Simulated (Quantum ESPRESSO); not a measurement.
**K4Br2O (I4/mmm): the O K absorption edge**

What does one-electron theory with a core hole give for the O K edge of K4Br2O (I4/mmm)?

Main program and level: Quantum ESPRESSO 7.5; X-ray absorption near-edge structure, plane-wave PAW LDA, one-electron final states by a Lanczos continued fraction.

Most raw output is cut from this account.

### 1. Set-up

Symmetry: I4/mmm, No. 139, tetragonal system. The conventional cell has a = 5.145 Å, b = 5.145 Å, c = 16.527 Å, α = 90.00°, β = 90.00°, γ = 90.00°. Br has 9 K at 3.28 to 3.64 Å nearest. Nearest to K lie 1 O at 2.57 Å and 5 Br at 3.28 to 3.64 Å and 4 K at 3.63 Å. Nearest to K lie 2 O at 2.57 Å and 4 Br at 3.53 Å. Nearest to O lie 6 K at 2.57 Å. Farther neighbours and most contacts between anions are not listed.

Coordinates:

```cif
data_structure
_symmetry_space_group_name_H-M 'I4/mmm'
_symmetry_Int_Tables_number 139
_cell_length_a 5.1450
_cell_length_b 5.1450
_cell_length_c 16.5270
_cell_angle_alpha 90.000
_cell_angle_beta 90.000
_cell_angle_gamma 90.000
_cell_volume 437.49
loop_
_atom_site_label
_atom_site_type_symbol
_atom_site_symmetry_multiplicity
_atom_site_Wyckoff_symbol
_atom_site_fract_x
_atom_site_fract_y
_atom_site_fract_z
_atom_site_occupancy
Br1 Br 4 e 0.50000 0.50000 0.14610 1
K1 K 4 e 0.50000 0.50000 0.34470 1
K2 K 4 c 0.50000 0.00000 0.00000 1
O1 O 2 a 0.00000 0.00000 0.00000 1
```

### 2. Ground state of the crystal

The ground state comes first: it tells whether the system has a gap, which decides how the excited electron is treated.

The PAW data sets are made with ld1.x, with reconstruction data.

File scf.in:

```
&control
   calculation='scf', prefix='x', pseudo_dir='../pp', outdir='tmp', tprnfor=.true.
/
&system
   ibrav=0, nat=7, ntyp=3, nbnd=34
   ecutwfc=50, ecutrho=360
   occupations='smearing', smearing='mv', degauss=0.015
/
&electrons
   conv_thr=7.0e-08, electron_maxstep=120
   mixing_beta=0.5
/
ATOMIC_SPECIES
Br 1.0 Br.lda-n-kjpaw.UPF
K 1.0 K.lda-spn-kjpaw.UPF
O3 1.0 O.lda-n-kjpaw.UPF
CELL_PARAMETERS angstrom
  -2.57250000 2.57250000 8.26350000
  2.57250000 -2.57250000 8.26350000
  2.57250000 2.57250000 -8.26350000
ATOMIC_POSITIONS crystal
Br   0.64610000 0.64610000 0.00000000
Br   0.35390000 0.35390000 0.00000000
K    0.84470000 0.84470000 0.00000000
K    0.15530000 0.15530000 0.00000000
K    0.00000000 0.50000000 0.50000000
K    0.50000000 0.00000000 0.50000000
O3   0.00000000 0.00000000 0.00000000
K_POINTS automatic
7 7 7 0 0 0
```

Run with:

```bash
> OMP_NUM_THREADS=1 mpirun --oversubscribe --bind-to none -np 4 pw.x -nk 4 -in scf.in > scf.out
```

Elapsed: 3.1 min, on 4 MPI ranks of Intel Xeon Platinum 8488C (Sapphire Rapids), shared host; peak memory 0.39 GiB; 12 min of CPU time.

Absorbing atoms carry a label of their own (element plus a letter or digit), as the spectrum program needs them as separate species.

The mesh shows a gap of 0.82 eV, so the hole is first treated in a charged cell, without the excited electron.

### 3. Spectrum without a core hole, 

Without a hole the spectrum is the empty density of states of the right symmetry on the absorber, weighted by matrix elements. It needs only the small cell and serves as the baseline.

File xspectra.in:

```
&input_xspectra
   calculation='xanes_dipole', edge='K'
   prefix='x', outdir='tmp', xiabs=3, xe0=4.3189
   xonly_plot=.false., x_save_file='xanes.sav'
   xniter=3000, xcheck_conv=20, xerror=0.005
   xcoordcrys=.false., xepsilon(1)=1, xepsilon(2)=0, xepsilon(3)=0
/
&plot
   xnepoint=413, xemin=-10, xemax=45, terminator=.true., cut_occ_states=.true.
   xgamma=0.4
/
&pseudos
   filecore='../O.wfc'
/
&cut_occ
   cut_desmooth=0.1, cut_stepl=0.05, cut_stepu=0.05, cut_ierror=1e-5
/
6 6 6 0 0 0
```

Run with:

```bash
> OMP_NUM_THREADS=1 mpirun --oversubscribe --bind-to none -np 4 xspectra.x -nk 4 -in xspectra.in > xspectra.out
```

It took 12 min on 4 MPI ranks; peak memory 0.05 GiB.

The run was cut off at its time limit.

The time allowed ran out, so this step gives no result.

### 4. Reference energy of the supercell

The photon energy needs a difference of total energies, so the cell and mesh of the coming hole run are first run without a hole.

File scf.in:

```
&control
   calculation='scf', prefix='x', pseudo_dir='../pp', outdir='tmp', tprnfor=.true.
/
&system
   ibrav=0, nat=14, ntyp=3, nbnd=60
   ecutwfc=50, ecutrho=360
   occupations='fixed'
/
&electrons
   conv_thr=1.4e-07, electron_maxstep=120
   mixing_beta=0.5
/
ATOMIC_SPECIES
Br 1.0 Br.lda-n-kjpaw.UPF
K 1.0 K.lda-spn-kjpaw.UPF
O 1.0 O.lda-n-kjpaw.UPF
CELL_PARAMETERS angstrom
  5.14500000 -5.14500000 0.00000000
  5.14500000 5.14500000 0.00000000
  -2.57250000 2.57250000 8.26350000
ATOMIC_POSITIONS crystal
Br   0.64610000 0.00000000 0.29220000
Br   0.14610000 0.50000000 0.29220000
Br   0.35390000 0.00000000 0.70780000
Br   0.85390000 0.50000000 0.70780000
K    0.84470000 0.00000000 0.68940000
K    0.34470000 0.50000000 0.68940000
K    0.15530000 0.00000000 0.31060000
K    0.65530000 0.50000000 0.31060000
K    0.25000000 0.25000000 0.00000000
K    0.75000000 0.75000000 0.00000000
K    0.75000000 0.25000000 0.00000000
K    0.25000000 0.75000000 0.00000000
O    0.00000000 0.00000000 0.00000000
O    0.50000000 0.50000000 0.00000000
K_POINTS automatic
3 3 3 0 0 0
```

Run with:

```bash
> OMP_NUM_THREADS=1 mpirun --oversubscribe --bind-to none -np 4 pw.x -nk 4 -in scf.in > scf.out
```

It took 76 s on 4 MPI ranks; peak memory 0.57 GiB; 5.1 min of CPU time.

Reference energy: -418178.923 eV with the cores included.

### 5. The atom with a core hole

The frozen core must hold the hole, so the absorber gets a data set of its own.

File O.lda-n-kjpaw-1sch.ld1.in:

```
&input
   title='O', zed=8., rel=1, iswitch=3, dft='PZ',
   config='1s1 2s2 2p5'
/
&inputp
   file_pseudopw='O.lda-n-kjpaw-1sch.UPF', author='',
   lpaw=.true.,
   pseudotype=3,
   lloc=-1,
   rcloc=1.1,
   which_augfun='PSQ',
   rmatch_augfun_nc=.true.,
   nlcc=.true.,
   new_core_ps=.true.,
   rcore=0.7,
   tm=.true.,
   zval=7,
   lgipaw_reconstruction=.true., use_paw_as_gipaw=.true.
/
4
2S  1  0  2.00  0.00  1.00  1.30  0.0
2S  1  0  0.00  1.00  1.00  1.30  0.0
2P  2  1  5.00  0.00  0.90  1.35  0.0
2P  2  1  0.00  0.05  0.90  1.35  0.0
```

Run with:

```bash
> ld1.x < O.lda-n-kjpaw-1sch.ld1.in > O.lda-n-kjpaw-1sch.ld1.out
```

Wall time 0.95 s (1 MPI rank); peak memory 0.12 GiB.

Removing the core electron and adding it to the valence shell costs the free atom 530.6 eV.

### 6. Supercell with FCH, O atom 7

The holes are 7.3 Å apart. The excited electron is left out and a uniform background balances the charge.

The absorber has 6 K at 2.57 Å (octahedral, site symmetry 4/mmm).

scf.in: that of step 4 with these lines changed.

```diff
@@ -4,5 +4,6 @@
 &system
-   ibrav=0, nat=14, ntyp=3, nbnd=60
+   ibrav=0, nat=14, ntyp=4, nbnd=60
    ecutwfc=50, ecutrho=360
    occupations='fixed'
+   tot_charge=1
 /
@@ -15,2 +16,3 @@
 K 1.0 K.lda-spn-kjpaw.UPF
+O0 1.0 O.lda-n-kjpaw-1sch.UPF
 O 1.0 O.lda-n-kjpaw.UPF
@@ -33,3 +35,3 @@
 K    0.25000000 0.75000000 0.00000000
-O    0.00000000 0.00000000 0.00000000
+O0   0.00000000 0.00000000 0.00000000
 O    0.50000000 0.50000000 0.00000000
```

Run with:

```bash
> OMP_NUM_THREADS=1 mpirun --oversubscribe --bind-to none -np 4 pw.x -nk 4 -in scf.in > scf.out
```

Wall time 72 s (4 MPI ranks); peak memory 0.57 GiB.

Energy with the hole: -417652.246 eV, cores included.

### 7. Spectrum with FCH, O atom 7

The Lanczos recursion gives the spectrum without computing empty bands; each polarisation needs a run of its own on the full k mesh. xe0 is set between filled and empty states, and states below it are cut. The file of filecore holds the core orbital, taken from the hole-free data set.

xspectra.in: that of step 3 with these lines changed.

```diff
@@ -2,3 +2,3 @@
    calculation='xanes_dipole', edge='K'
-   prefix='x', outdir='tmp', xiabs=3, xe0=4.3189
+   prefix='x', outdir='tmp', xiabs=3, xe0=4.2094
    xonly_plot=.false., x_save_file='xanes.sav'
@@ -17,2 +17,2 @@
 /
-6 6 6 0 0 0
+4 3 4 0 0 0
```

xspectra_1.in, as its differences from xspectra.in of step 7:

```diff
@@ -5,3 +5,3 @@
    xniter=3000, xcheck_conv=20, xerror=0.005
-   xcoordcrys=.false., xepsilon(1)=1, xepsilon(2)=0, xepsilon(3)=0
+   xcoordcrys=.false., xepsilon(1)=0, xepsilon(2)=0, xepsilon(3)=1
 /
```

Run with:

```bash
> OMP_NUM_THREADS=1 mpirun --oversubscribe --bind-to none -np 4 xspectra.x -nk 4 -in xspectra.in > xspectra.out
```

Wall time 5.2 min (4 MPI ranks); peak memory 0.41 GiB.

The O K spectrum, O atom 7, full core hole (charged cell) (energy from the lowest empty level; intensity scaled to a mean of 1 over the first 20 eV; the points at xe0, where the cut of filled states can leave a spike, are interpolated; polarised curves are means over the symmetry-equivalent atoms):

```
E (eV)  isotropic  ε ⊥ c  ε ∥ c
  -2.0       0.04   0.04   0.04
  -1.5       0.04   0.04   0.05
  -1.0       0.05   0.05   0.06
  -0.5       0.07   0.06   0.08
   0.0       0.09   0.08   0.11
   0.5       0.14   0.12   0.17
   1.0       0.22   0.19   0.28
   1.5       0.34   0.29   0.42
   2.0       0.56   0.51   0.65
   2.5       0.91   0.95   0.84
   3.0       1.28   1.34   1.18
   3.5       1.45   1.31   1.73
   4.0       1.31   1.28   1.38
   4.5       1.19   1.33   0.92
   5.0       1.18   1.26   1.03
   5.5       1.30   1.16   1.59
   6.0       1.60   1.15   2.51
   6.5       1.99   1.26   3.46
   7.0       1.71   1.37   2.38
   7.5       1.74   2.04   1.13
   8.0       1.77   2.32   0.67
   8.5       1.07   1.37   0.48
   9.0       0.76   0.95   0.39
   9.5       0.92   1.17   0.43
  10.0       1.12   1.39   0.58
  10.5       1.11   1.16   1.01
  11.0       0.98   0.90   1.15
  11.5       0.92   0.90   0.95
  12.0       0.89   0.84   1.00
  12.5       0.96   0.80   1.29
  13.0       0.96   0.76   1.37
  13.5       1.03   0.92   1.27
  14.0       1.20   1.15   1.30
  14.5       1.07   1.07   1.07
  15.0       0.85   0.81   0.92
  15.5       0.75   0.74   0.78
  16.0       0.79   0.85   0.66
  16.5       0.86   0.94   0.68
  17.0       0.73   0.76   0.67
  17.5       0.70   0.70   0.69
  18.0       0.72   0.71   0.75
  18.5       0.77   0.78   0.75
  19.0       0.88   0.89   0.86
  19.5       0.87   0.80   1.00
  20.0       0.86   0.74   1.12
  20.5       1.03   1.00   1.09
  21.0       1.15   1.22   0.99
  21.5       1.29   1.44   0.99
  22.0       1.21   1.29   1.04
  22.5       1.10   1.14   1.02
  23.0       1.06   1.09   1.00
  23.5       1.03   0.94   1.20
  24.0       0.88   0.80   1.04
  24.5       0.87   0.86   0.89
  25.0       0.94   0.99   0.83
  25.5       0.97   1.01   0.89
  26.0       0.96   0.95   0.98
  26.5       0.94   0.88   1.07
  27.0       0.97   0.86   1.17
  27.5       0.93   0.90   0.98
  28.0       0.96   0.97   0.93
  28.5       0.92   0.92   0.92
  29.0       0.92   0.89   0.96
  29.5       0.91   0.90   0.93
  30.0       0.86   0.86   0.85
  30.5       0.77   0.77   0.77
  31.0       0.78   0.76   0.83
  31.5       0.82   0.78   0.89
  32.0       0.88   0.87   0.90
```

Main maxima below 24 eV (height): 3.5 eV (1.45), 6.6 eV (2.02), 7.8 eV (1.86), 10.3 eV (1.12), 14.0 eV (1.20) and 21.5 eV (1.29). A K edge sees empty p states on the absorber.

The hole costs E(hole) − E(ground) = 526.68 eV, and the lowest empty level of the hole cell lies at 4.87 eV, which puts the zero at 531.55 eV. One term is added: -8.83 eV, since the hole is spin-paired here and a spin-polarised one costs that much less in the free atom (computed apart). The photon energy is then 522.72 eV. The functional and the charged cell's background leave an error in such absolute values: in the free atom LDA prices this hole 4.1 eV below PBE (computed apart), and PBE is itself good to a few eV.

### 8. Another broadening

The final state's lifetime shortens with energy, so measured features broaden above the edge; the saved Lanczos coefficients are redrawn with a width that grows.

File xspectra_plot.in:

```
&input_xspectra
   calculation='xanes_dipole', edge='K'
   prefix='x', outdir='tmp', xiabs=3, xe0=4.2094
   xonly_plot=.true., x_save_file='xanes.sav'
   xniter=3000, xcheck_conv=20, xerror=0.005
   xcoordcrys=.false., xepsilon(1)=1, xepsilon(2)=0, xepsilon(3)=0
/
&plot
   xnepoint=413, xemin=-10, xemax=45, terminator=.true., cut_occ_states=.true.
   gamma_mode='variable', gamma_energy(1)=4, gamma_energy(2)=25, gamma_value(1)=0.3, gamma_value(2)=2.5
/
&pseudos
   filecore='../O.wfc'
/
&cut_occ
   cut_desmooth=0.1, cut_stepl=0.05, cut_stepu=0.05, cut_ierror=1e-5
/
4 3 4 0 0 0
```

Run with:

```bash
> OMP_NUM_THREADS=1 xspectra.x -in xspectra_plot.in > xspectra_plot.out
```

Run time: 2.5 s. Hardware: 1 MPI rank; peak memory 0.05 GiB.

With a Lorentzian half width 0.3 eV up to 4 eV, rising linearly to 2.5 eV at 25 eV (counted from xe0, 0.7 eV below the zero used here), the maxima are 3.5 eV (1.55), 6.6 eV (1.77), 10.0 eV (1.04) and 21.8 eV (0.97).

### 9. Spectrum with FCH, other settings, O atom 7

Another set-up is tried: limit of Lanczos steps from 3000 to low.

xspectra.in: that of step 7 with these lines changed.

```diff
@@ -4,3 +4,3 @@
    xonly_plot=.false., x_save_file='xanes.sav'
-   xniter=3000, xcheck_conv=20, xerror=0.005
+   xniter=20, xcheck_conv=20, xerror=0.005
    xcoordcrys=.false., xepsilon(1)=1, xepsilon(2)=0, xepsilon(3)=0
@@ -17,2 +17,2 @@
 /
-4 3 4 0 0 0
+2 2 2 0 0 0
```

Run with:

```bash
> OMP_NUM_THREADS=1 mpirun --oversubscribe --bind-to none -np 4 xspectra.x -nk 4 -in xspectra.in > xspectra.out
```

The job ended after 16 s (4 MPI ranks; peak memory 0.41 GiB).

The fault put into the input: too few Lanczos steps.

The first core-hole run, which has the sound setting, is the one that is kept.

### 10. Cell without a hole, the energy reference

The cell and mesh change for the next run, so it gets a reference energy of its own.

File scf.in:

```
&control
   calculation='scf', prefix='x', pseudo_dir='../pp', outdir='tmp', tprnfor=.true.
/
&system
   ibrav=0, nat=7, ntyp=3, nbnd=32
   ecutwfc=50, ecutrho=360
   occupations='fixed'
/
&electrons
   conv_thr=7.0e-08, electron_maxstep=120
   mixing_beta=0.5
/
ATOMIC_SPECIES
Br 1.0 Br.lda-n-kjpaw.UPF
K 1.0 K.lda-spn-kjpaw.UPF
O 1.0 O.lda-n-kjpaw.UPF
CELL_PARAMETERS angstrom
  0.00000000 -5.14500000 0.00000000
  -5.14500000 0.00000000 0.00000000
  2.57250000 -2.57250000 -8.26350000
ATOMIC_POSITIONS crystal
Br   0.64610000 0.35390000 0.70780000
Br   0.35390000 0.64610000 0.29220000
K    0.84470000 0.15530000 0.31060000
K    0.15530000 0.84470000 0.68940000
K    0.00000000 0.50000000 0.00000000
K    0.50000000 0.00000000 0.00000000
O    0.00000000 0.00000000 0.00000000
K_POINTS automatic
4 4 4 0 0 0
```

Run with:

```bash
> OMP_NUM_THREADS=1 mpirun --oversubscribe --bind-to none -np 4 pw.x -nk 4 -in scf.in > scf.out
```

Wall time 32 s (4 MPI ranks); peak memory 0.31 GiB; 2.1 min of CPU time.

Reference energy: -209089.461 eV with the cores included.

### 11. Cell with FCH, O atom 7

A smaller cell brings the holes closer; here they are 5.1 Å apart.

Changed against the first core-hole run: supercell atoms from 14 to 7.

scf.in: that of step 10 with these lines changed.

```diff
@@ -7,2 +7,3 @@
    occupations='fixed'
+   tot_charge=1
 /
@@ -15,3 +16,3 @@
 K 1.0 K.lda-spn-kjpaw.UPF
-O 1.0 O.lda-n-kjpaw.UPF
+O0 1.0 O.lda-n-kjpaw-1sch.UPF
 CELL_PARAMETERS angstrom
@@ -27,3 +28,3 @@
 K    0.50000000 0.00000000 0.00000000
-O    0.00000000 0.00000000 0.00000000
+O0   0.00000000 0.00000000 0.00000000
 K_POINTS automatic
```

The job ended after 23 s (4 MPI ranks; peak memory 0.31 GiB).

Energy with the hole: -208562.834 eV, cores included.

### 12. Spectrum with FCH, O atom 7

Changed against the first core-hole run: supercell atoms from 14 to 7.

File xspectra.in:

```
&input_xspectra
   calculation='xanes_dipole', edge='K'
   prefix='x', outdir='tmp', xiabs=3, xe0=3.1105
   xonly_plot=.false., x_save_file='xanes.sav'
   xniter=3000, xcheck_conv=20, xerror=0.005
   xcoordcrys=.false., xepsilon(1)=1, xepsilon(2)=0, xepsilon(3)=0
/
&plot
   xnepoint=413, xemin=-10, xemax=45, terminator=.true., cut_occ_states=.true.
   xgamma=0.4
/
&pseudos
   filecore='../O.wfc'
/
&cut_occ
   cut_desmooth=0.1, cut_stepl=0.05, cut_stepu=0.05, cut_ierror=1e-5
/
5 5 5 0 0 0
```

Run with:

```bash
> OMP_NUM_THREADS=1 mpirun --oversubscribe --bind-to none -np 4 xspectra.x -nk 4 -in xspectra.in > xspectra.out
```

It took 2.7 min on 4 MPI ranks; peak memory 0.25 GiB; 11 min of CPU time.

```
E (eV)  first run  this run
  -2.0       0.04      0.04
  -1.0       0.05      0.05
   0.0       0.09      0.09
   1.0       0.22      0.21
   2.0       0.56      0.63
   3.0       1.28      1.29
   4.0       1.31      1.28
   5.0       1.18      1.07
   6.0       1.60      1.62
   7.0       1.71      2.73
   8.0       1.77      1.04
   9.0       0.76      0.63
  10.0       1.12      0.71
  11.0       0.98      0.85
  12.0       0.89      0.96
  13.0       0.96      1.19
  14.0       1.20      1.40
  15.0       0.85      0.74
  16.0       0.79      0.85
  17.0       0.73      0.68
  18.0       0.72      0.76
  19.0       0.88      0.93
  20.0       0.86      0.90
  21.0       1.15      1.19
  22.0       1.21      1.06
  23.0       1.06      0.92
  24.0       0.88      0.95
  25.0       0.94      0.84
  26.0       0.96      0.90
  27.0       0.97      0.97
  28.0       0.96      0.98
  29.0       0.92      0.95
  30.0       0.86      0.86
  31.0       0.78      0.80
  32.0       0.88      0.80
```

Against the first run the r.m.s. difference is 22 %. The highest intensity below 16 eV goes from 6.6 eV (2.02) to 6.9 eV (2.78).

The photon energy of the zero moves by +0.10 eV.

### 13. What came out

```json
{
 "absorber and edge": "O K, atom 7 of the ground-state input (counted from 1)",
 "surroundings": "6 K at 2.57 Å (octahedral, site symmetry 4/mmm)",
 "highest intensity below 16 eV": "6.6 eV above the zero, height 2.02",
 "photon energy of the zero, with the added terms": "522.7 eV (raw 531.5 eV; LDA puts this hole about 4 eV below PBE, itself good to a few eV)"
}
```

What this shows: The O K edge of atom 7, with 6 K at 2.57 Å (octahedral, site symmetry 4/mmm), has its highest intensity of the first 16 eV at 6.6 eV above the zero, near 529 eV in photon energy (LDA puts this hole about 4 eV below PBE, itself good to a few eV), 2.0 times the mean level of the first 20 eV (Lorentzian half width 0.4 eV). Changing the supercell atoms from 14 to 7 alters the shape by 22 % r.m.s., a modest effect on the whole. At the O K edge of atom 7 polarisation matters most near 6.6 eV, where the curves differ by 2.3 on this scale. Lifetime broadening is put in by hand, and intensities beyond about 20 eV depend on it and on the partial waves. The structure is a published determination, not relaxed.

[Logs are printed without paths, hosts, clocks, repeated set-up lines and the standing remarks that a program may print on its own settings, such as how far it seeks lower states.]

[Hosts, paths, dates, database ids (printed as entryN), source tags and the programs' standing remarks are cut or masked in the printed files.]

[Lists of maxima count a maximum above −3 eV only where it reaches 4 % of the highest in the window and stands out from its surroundings by 2 % of it (1.5 % where it reaches 55 %); shoulders and weaker maxima are passed over, and of the rest the first, up to two pre-edge ones and the few strongest are named.]
